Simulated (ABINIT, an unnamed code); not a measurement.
# KI (Cmcm): G0W0 with ABINIT, start to end

How does a plane-wave GW calculation on KI (Cmcm) run from the first input to the gap?

Main program and level: ABINIT 10.8.3; LDA and many-body steps on it, plane waves.

## 1. Starting point

Symmetry: Cmcm, No. 63, orthorhombic system. The conventional cell has a = 5.025 Å, b = 8.510 Å, c = 8.677 Å, α = 90.00°, β = 90.00°, γ = 90.00°. Nearest to K lie 6 I at 3.59 to 3.62 Å. Nearest to I lie 6 K at 3.59 to 3.62 Å. Farther neighbours and most contacts between anions are not listed.

Structure file:

```cif
data_structure
_symmetry_space_group_name_H-M 'P 1'
_symmetry_Int_Tables_number 1
_cell_length_a 4.9417
_cell_length_b 4.9417
_cell_length_c 8.6766
_cell_angle_alpha 90.000
_cell_angle_beta 90.000
_cell_angle_gamma 118.877
_cell_volume 185.54
loop_
_atom_site_label
_atom_site_type_symbol
_atom_site_fract_x
_atom_site_fract_y
_atom_site_fract_z
_atom_site_occupancy
K1 K 0.50000 0.50000 0.50000 1
K2 K 0.50000 0.50000 0.00000 1
I3 I 0.84023 0.15977 0.25000 1
I4 I 0.15977 0.84023 0.75000 1
```

The cell and positions are those that the Materials Project relaxed with its own functionals (PBE, PBE+U or r2SCAN), kept fixed. This is not the form that KI usually takes at ambient conditions. Spin-orbit coupling is left out unless a step names it.

## 2. Ground state

This step: ABINIT 10.8.3; DFT, LDA, plane waves, norm-conserving pseudopotentials.

The ground-state density comes first.

run.abi reads:

```
acell 3*1.0 Angstrom
rprim 
  2.512660000000 -4.255227000000 0.000000000000
  2.512660000000 4.255227000000 0.000000000000
  0.000000000000 0.000000000000 8.676589000000
ntypat 2
znucl 19 53
natom 4
typat 1 1 2 2
xred 
  0.500000000000 0.500000000000 0.500000000000
  0.500000000000 0.500000000000 0.000000000000
  0.840230000000 0.159770000000 0.250000000000
  0.159770000000 0.840230000000 0.750000000000
pp_dirpath "pseudos"
pseudos "K.upf, I.upf"
ecut 32
ngkpt 6 6 4
nshiftk 1
shiftk 0 0 0
kptopt 1
chksymbreak 0
nband 22
occopt 1
tolvrs 1e-10
nstep 60
prtwf 0
optforces 0
optstress 0
indata_prefix "in"
outdata_prefix "out"
tmpdata_prefix "tmp"
```

Run with:

```bash
$ OMP_NUM_THREADS=1 mpirun -n 4 abinit run.abi > log
```

Numbers of over 12 decimals in the logs are rounded to 6 here.

Output:

```text
.Version 10.8.3 of ABINIT. v10.8.2 released Aug 2026.

 Symmetries : space group Cm c m (# 63); Bravais oC (1-face-center ortho.)
================================================================================
 Values of the parameters that define the memory need of the present run
     intxc =       0    ionmov =       0      iscf =       7    lmnmax =       6
     lnmax =       6     mgfft =      90  mpssoang =       3    mqgrid =    4176
     natom =       4  nloc_mem =       1    nspden =       1   nspinor =       1
    nsppol =       1      nsym =       8    n1xccc =    2501    ntypat =       2
    occopt =       1   xclevel =       1
-    mband =          22        mffmem =           1         mkmem =          10
       mpw =       10862          nfft =      207360          nkpt =          39
================================================================================
  Rough estimation (10% accuracy) of disk space for files :
================================================================================

--------------------------------------------------------------------------------
------------- Echo of variables that govern the present computation ------------
--------------------------------------------------------------------------------
 -outvars: echo values of preprocessed input variables --------
            acell      1.8897261259E+00  1.8897261259E+00  1.8897261259E+00 Bohr

      chksymbreak           0
             ecut      3.20000000E+01 Hartree
-          fftalg         312

              ixc       -1012
              kpt      0.00000000E+00  0.00000000E+00  0.00000000E+00
                       1.66666667E-01  0.00000000E+00  0.00000000E+00
                       3.33333333E-01  0.00000000E+00  0.00000000E+00
                       5.00000000E-01  0.00000000E+00  0.00000000E+00
                       1.66666667E-01  1.66666667E-01  0.00000000E+00
                       3.33333333E-01  1.66666667E-01  0.00000000E+00
                       5.00000000E-01  1.66666667E-01  0.00000000E+00
                      -3.33333333E-01  1.66666667E-01  0.00000000E+00
                      -1.66666667E-01  1.66666667E-01  0.00000000E+00
   [... 28 further rows ...]
                      -3.33333333E-01  3.33333333E-01  5.00000000E-01
                       5.00000000E-01  5.00000000E-01  5.00000000E-01
         kptrlatt        6    0    0      0    6    0      0    0    4
          kptrlen      5.60307785E+01
P           mkmem          10
            natom           4
            nband          22
            ngfft          48      48      90
             nkpt          39
            nstep          60
             nsym           8
           ntypat           2
              occ      2.000000  2.000000  2.000000  2.000000  2.000000  2.000000
                       2.000000  2.000000  2.000000  2.000000  2.000000  2.000000
                       2.000000  2.000000  2.000000  2.000000  0.000000  0.000000
                       0.000000  0.000000  0.000000  0.000000
        optforces           0
        optstress           0
            prtwf           0
            rprim      2.5126600000E+00 -4.2552270000E+00  0.0000000000E+00
[...]
spgroup          63

           tolvrs      1.00000000E-10

             xred      5.0000000000E-01  5.0000000000E-01  5.0000000000E-01
[...]
znucl       19.00000   53.00000

================================================================================

 chkinp: Checking input parameters for consistency.

================================================================================
== DATASET  1 ==================================================================
-   mpi_nproc: 4, omp_nthreads: 1 (-1 if OMP is not activated)

--- !DatasetInfo
iteration_state: {dtset: 1, }
dimensions: {natom: 4, nkpt: 39, mband: 22, nsppol: 1, nspinor: 1, nspden: 1, mpw: 10862, }
cutoff_energies: {ecut:  32.0, pawecutdg:  -1.0, }
electrons: {nelect:   3.20000000E+01, charge:   0.00000000E+00, occopt:   1.00000000E+00, tsmear:   1.00000000E-02, }

 Real(R)+Recip(G) space primitive vectors, cartesian coordinates (Bohr,Bohr^-1):
 R(1)=  4.7482392 -8.0412136  0.0000000  G(1)=  0.1053022 -0.0621797  0.0000000
 R(2)=  4.7482392  8.0412136  0.0000000  G(2)=  0.1053022  0.0621797  0.0000000
 R(3)=  0.0000000  0.0000000 16.3963769  G(3)=  0.0000000  0.0000000  0.0609891
 Unit cell volume ucvol=  1.2520800E+03 bohr^3
 Angles (23,13,12)=  9.00000000E+01  9.00000000E+01  1.18877328E+02 degrees

 getcut: wavevector=  0.0000  0.0000  0.0000  ngfft=  48  48  90
         ecut(hartree)=     32.000   => boxcut(ratio)=   2.01887

--- Pseudopotential description ------------------------------------------------
- K Generated using ONCVPSP code by D. R. Hamann
- 19.00000   9.00000  180309                  znucl, zion, pspdat
12 -1012 2 -1 2170                            pspcod,pspxc,lmax,lloc,mmax
     nproj     2     2     2
  pspatm : epsatm=    8.21740868
         --- l  ekb(1:nproj) -->
[...]
pspatm: atomic psp has been read  and splines computed

- I Generated using ONCVPSP code by D. R. Hamann
- 53.00000   7.00000  180309                  znucl, zion, pspdat
12 -1012 2 -1 1182                            pspcod,pspxc,lmax,lloc,mmax
     nproj     2     2     2
  pspatm : epsatm=   17.18700033
         --- l  ekb(1:nproj) -->
[...]
pspatm: atomic psp has been read  and splines computed

   1.62588218E+03                                ecore*ucvol(ha*bohr**3)
--------------------------------------------------------------------------------

_setup2: Arith. and geom. avg. npw (full set) are   10826.757   10826.745

================================================================================

--- !BeginCycle
iteration_state: {dtset: 1, }
solver: {iscf: 7, nstep: 60, nline: 4, wfoptalg: 0, }
tolerances: {tolvrs: 1.00E-10, }

     iter   Etot(hartree)      deltaE(h)  residm     vres2
 ETOT  1  -86.038185833928    -8.604E+01 5.062E-02 8.967E+01
 ETOT  2  -86.081097789943    -4.291E-02 2.921E-03 2.777E+00
 ETOT  3  -86.081316939375    -2.191E-04 2.367E-03 3.158E-01
 ETOT  4  -86.081327376967    -1.044E-05 1.357E-03 5.350E-02
 ETOT  5  -86.081329678393    -2.301E-06 8.152E-04 3.299E-03
 ETOT  6  -86.081329827994    -1.496E-07 4.132E-04 1.625E-04
 ETOT  7  -86.081329835972    -7.978E-09 2.830E-04 2.481E-06
 ETOT  8  -86.081329836370    -3.975E-10 2.464E-04 8.162E-08
 ETOT  9  -86.081329836376    -6.239E-12 1.484E-04 8.026E-09
 ETOT 10  -86.081329836379    -3.666E-12 1.222E-04 4.414E-10
 ETOT 11  -86.081329836377     2.615E-12 9.298E-05 6.737E-11

 At SCF step   11       vres2   =  6.74E-11 < tolvrs=  1.00E-10 =>converged.

--- !ResultsGS
iteration_state: {dtset: 1, }
comment   : Summary of ground state results
lattice_vectors:
- [  4.7482392,  -8.0412136,   0.0000000, ]
- [  4.7482392,   8.0412136,   0.0000000, ]
- [  0.0000000,   0.0000000,  16.3963769, ]
lattice_lengths: [   9.33846,    9.33846,   16.39638, ]
lattice_angles: [ 90.000,  90.000, 118.877, ] # degrees, (23, 13, 12)
lattice_volume:   1.2520800E+03
convergence: {deltae:  2.615E-12, res2:  6.737E-11, residm:  9.298E-05, diffor:  0.000E+00, }
etotal    :  -8.60813298E+01
entropy   :   0.00000000E+00
fermie    :  -8.63614128E-03
cartesian_stress_tensor: null
pressure_GPa: null
xred      :
- [  5.0000E-01,   5.0000E-01,   5.0000E-01,  K]
- [  5.0000E-01,   5.0000E-01,   0.0000E+00,  K]
- [  8.4023E-01,   1.5977E-01,   2.5000E-01,  I]
- [  1.5977E-01,   8.4023E-01,   7.5000E-01,  I]
cartesian_forces: null
force_length_stats: {min: null, max: null, mean: null, }

 Integrated electronic density in atomic spheres:
 ------------------------------------------------
 Atom  Sphere_radius  Integrated_density
[...]
4        2.00000          2.89484478
================================================================================

 ----iterations are completed or convergence reached----

 Mean square residual over all n,k,spin=   64.250E-08; max=  92.977E-06
 reduced coordinates (array xred) for    4 atoms
       0.500000000000      0.500000000000      0.500000000000
       0.500000000000      0.500000000000      0.000000000000
       0.840230000000      0.159770000000      0.250000000000
       0.159770000000      0.840230000000      0.750000000000
 rms dE/dt=  0.0000E+00; max dE/dt=  0.0000E+00; dE/dt below (all hartree)
    1       0.000000000000      0.000000000000      0.000000000000
    2       0.000000000000      0.000000000000      0.000000000000
    3       0.000000000000      0.000000000000      0.000000000000
    4       0.000000000000      0.000000000000      0.000000000000

 cartesian coordinates (angstrom) at end:
    1      2.512660    -0.000000     4.338294
    2      2.512660    -0.000000     0.000000
    3      2.512660    -2.895512     2.169147
    4      2.512660     2.895512     6.507442
 length scales=  1.889726125908  1.889726125908  1.889726125908 bohr
              =  1.000000000000  1.000000000000  1.000000000000 angstroms
 prteigrs : about to open file out_EIG
 Fermi (or HOMO) energy (hartree) =  -0.00864   Average Vxc (hartree)=  -0.27469
 Eigenvalues (hartree) for nkpt=  39  k points:
 kpt#   1, nband= 22, wtk=  0.00694, kpt=  0.0000  0.0000  0.0000 (reduced coord)
  -1.05345   -1.05329   -0.45947   -0.45359   -0.45352   -0.45318   -0.45307   -0.45273
  -0.39980   -0.39164   -0.05973   -0.02049   -0.01822   -0.01622   -0.01102   -0.00864
   0.11582    0.18162    0.19234    0.22678    0.23267    0.23756
 prteigrs : prtvol=0 or 1, do not print more k-points.

--- !EnergyTerms
iteration_state     : {dtset: 1, }
comment             : Components of total free energy in Hartree
kinetic             :  2.67975502328917E+01
hartree             :  1.97521095525120E+01
xc                  : -2.03822565092006E+01
Ewald energy        : -5.37655179196860E+01
psp_core            :  1.29854494970790E+00
local_psp           : -7.24035455671344E+01
non_local_psp       :  1.26217854245325E+01
total_energy        : -8.60813298363769E+01
total_energy_eV     : -2.34239231474534E+03
band_energy         : -1.16297274636242E+01

== END DATASET(S) ==============================================================
================================================================================

 -outvars: echo values of variables after computation  --------
           etotal     -8.6081329836E+01
            nband          22
             nkpt          39
          spgroup          63
 [... the other variables as echoed above ...]

 Calculation completed.
```

It took 90 s on 4 MPI ranks of Arm Neoverse V1, shared host; peak memory 0.56 GiB.

This step gave:

- total energy: -2342.3923 eV
- gap: 3.387 eV
- k of the valence top: 0, 0, 0
- k of the conduction bottom: 0, 0, 0
- least direct gap: 3.387 eV

The gap is direct, at Γ.

## 3. Empty states on the mesh, 3×3×1 mesh, 347 bands

The sums over transitions need many empty states on a uniform mesh; this step solves for them.

Edit run.abi of step 2 so:

```diff
@@ -17,3 +17,3 @@
 ecut 32
-ngkpt 6 6 4
+ngkpt 3 3 1
 nshiftk 1
@@ -22,9 +22,10 @@
 chksymbreak 0
-nband 22
-occopt 1
-tolvrs 1e-10
+iscf -2
+irdden 1
+istwfk *1
+nband 347
+nbdbuf 30
+tolwfr 1e-09
 nstep 60
-prtwf 0
-optforces 0
-optstress 0
+prtvol 0
 indata_prefix "in"
```

Output:

```text
.Version 10.8.3 of ABINIT. v10.8.2 released Aug 2026.

 Symmetries : space group Cm c m (# 63); Bravais oC (1-face-center ortho.)
[... echo of the input left out ...]
== DATASET  1 ==================================================================
-   mpi_nproc: 4, omp_nthreads: 1 (-1 if OMP is not activated)

--- !DatasetInfo
iteration_state: {dtset: 1, }
dimensions: {natom: 4, nkpt: 4, mband: 347, nsppol: 1, nspinor: 1, nspden: 1, mpw: 10852, }
cutoff_energies: {ecut:  32.0, pawecutdg:  -1.0, }
electrons: {nelect:   3.20000000E+01, charge:   0.00000000E+00, occopt:   1.00000000E+00, tsmear:   1.00000000E-02, }

 Real(R)+Recip(G) space primitive vectors, cartesian coordinates (Bohr,Bohr^-1):
 R(1)=  4.7482392 -8.0412136  0.0000000  G(1)=  0.1053022 -0.0621797  0.0000000
 R(2)=  4.7482392  8.0412136  0.0000000  G(2)=  0.1053022  0.0621797  0.0000000
 R(3)=  0.0000000  0.0000000 16.3963769  G(3)=  0.0000000  0.0000000  0.0609891
 Unit cell volume ucvol=  1.2520800E+03 bohr^3
 Angles (23,13,12)=  9.00000000E+01  9.00000000E+01  1.18877328E+02 degrees

 getcut: wavevector=  0.0000  0.0000  0.0000  ngfft=  48  48  90
         ecut(hartree)=     32.000   => boxcut(ratio)=   2.01887

--- Pseudopotential description ------------------------------------------------
- K Generated using ONCVPSP code by D. R. Hamann
- 19.00000   9.00000  180309                  znucl, zion, pspdat
12 -1012 2 -1 2170                            pspcod,pspxc,lmax,lloc,mmax
     nproj     2     2     2
  pspatm : epsatm=    8.21740868
         --- l  ekb(1:nproj) -->
             0   10.940065    0.829722
             1    4.437415    0.568178
             2   -3.386874   -1.066382
 pspatm: atomic psp has been read  and splines computed

- I Generated using ONCVPSP code by D. R. Hamann
- 53.00000   7.00000  180309                  znucl, zion, pspdat
12 -1012 2 -1 1182                            pspcod,pspxc,lmax,lloc,mmax
     nproj     2     2     2
  pspatm : epsatm=   17.18700033
         --- l  ekb(1:nproj) -->
[...]
pspatm: atomic psp has been read  and splines computed

--------------------------------------------------------------------------------

================================================================================
 prteigrs : about to open file out_EIG
 Non-SCF case, kpt    1 (  0.00000  0.00000  0.00000), residuals and eigenvalues=
  2.37E-10  2.56E-10  1.18E-10  5.12E-10  5.40E-10  5.96E-10  5.89E-10  5.62E-10
  2.12E-10  2.68E-10  1.77E-10  2.66E-10  2.95E-10  2.09E-10  2.70E-10  2.48E-10
  2.00E-10  2.53E-10  2.50E-10  4.27E-10  2.94E-10  2.68E-10  2.75E-10  2.61E-10
[...]
-1.0535E+00 -1.0533E+00 -4.5947E-01 -4.5359E-01 -4.5352E-01 -4.5318E-01
 -4.5307E-01 -4.5273E-01 -3.9980E-01 -3.9164E-01 -5.9727E-02 -2.0488E-02
 -1.8221E-02 -1.6224E-02 -1.1024E-02 -8.6362E-03  1.1582E-01  1.8162E-01
[...]
2.8350E+00  2.8380E+00  2.8403E+00  2.8494E+00  2.8538E+00  2.8852E+00
  2.8912E+00  2.8913E+00  2.9051E+00  2.9081E+00  2.9236E+00  2.9251E+00
  2.9423E+00  2.9465E+00  2.9502E+00  2.9561E+00  2.9735E+00
 prteigrs : prtvol=0 or 1, do not print more k-points.

--- !ResultsGS
iteration_state: {dtset: 1, }
comment   : Summary of ground state results
lattice_vectors:
- [  4.7482392,  -8.0412136,   0.0000000, ]
- [  4.7482392,   8.0412136,   0.0000000, ]
- [  0.0000000,   0.0000000,  16.3963769, ]
lattice_lengths: [   9.33846,    9.33846,   16.39638, ]
lattice_angles: [ 90.000,  90.000, 118.877, ] # degrees, (23, 13, 12)
lattice_volume:   1.2520800E+03
convergence: {deltae:  0.000E+00, res2:  0.000E+00, residm:  9.956E-10, diffor:  0.000E+00, }
etotal    :  -8.60813298E+01
entropy   :   0.00000000E+00
fermie    :  -8.63614128E-03
cartesian_stress_tensor: null
pressure_GPa: null
xred      :
- [  5.0000E-01,   5.0000E-01,   5.0000E-01,  K]
- [  5.0000E-01,   5.0000E-01,   0.0000E+00,  K]
- [  8.4023E-01,   1.5977E-01,   2.5000E-01,  I]
- [  1.5977E-01,   8.4023E-01,   7.5000E-01,  I]
cartesian_forces: null
force_length_stats: {min: null, max: null, mean: null, }

 Integrated electronic density in atomic spheres:
 ------------------------------------------------
 Atom  Sphere_radius  Integrated_density
[...]
================================================================================

 ----iterations are completed or convergence reached----

 Mean square residual over all n,k,spin=   36.979E-11; max=  99.562E-11
 reduced coordinates (array xred) for    4 atoms
[...]
0.159770000000      0.840230000000      0.750000000000

 cartesian coordinates (angstrom) at end:
    1      2.512660    -0.000000     4.338294
    2      2.512660    -0.000000     0.000000
    3      2.512660    -2.895512     2.169147
    4      2.512660     2.895512     6.507442
 length scales=  1.889726125908  1.889726125908  1.889726125908 bohr
              =  1.000000000000  1.000000000000  1.000000000000 angstroms
 prteigrs : about to open file out_EIG
 Eigenvalues (hartree) for nkpt=   4  k points:
 kpt#   1, nband=347, wtk=  0.11111, kpt=  0.0000  0.0000  0.0000 (reduced coord)
[...]
2.80825    2.83060    2.83496    2.83798    2.84030    2.84941    2.85375    2.88516
   2.89121    2.89133    2.90509    2.90813    2.92355    2.92511    2.94231    2.94653
   2.95025    2.95606    2.97348
 prteigrs : prtvol=0 or 1, do not print more k-points.

== END DATASET(S) ==============================================================
================================================================================

 -outvars: echo values of variables after computation  --------
            nband         347
             nkpt           4
          spgroup          63
 [... the other variables as echoed above ...]

 Calculation completed.
```

Run time: 4.1 min. Hardware: 4 MPI ranks; peak memory 0.66 GiB; 16 min of CPU time.

Numbers from this step:

```yaml
gap: 3.387 eV
k_of_the_valence_top: 0, 0, 0
k_of_the_conduction_bottom: 0, 0, 0
least_direct_gap: 3.387 eV
k_points_computed: 4
lowest_point_of_the_top_converged_band_above_the_valence_top: 75.0553 eV
```

On this mesh the gap is 3.387 eV.

[end of part 1 of 2]

[Paths, hosts, dates, memory and timing lines, banners, echoed tables and standing remarks are left out of the program output.]

[Logs are printed without paths, hosts, clocks, repeated set-up lines and the standing remarks that a program may print on its own settings, such as how far it seeks lower states.]

[Runs of the session that timed out or met a known fault of the program may be left out.]

[Hosts, paths, dates, database ids (printed as entryN), source tags and the programs' standing remarks are cut or masked in the printed files.]

[G0W0 gaps are taken among the corrected bands and points alone; a level outside them can change the order at an edge.]

[Where the unnamed code stands beside ABINIT at settings called matched, ABINIT's density can come from a denser mesh and the files from another edition; pairs whose starting gaps differed by over 0.03 eV were left out, so agreement reads better than it is.]
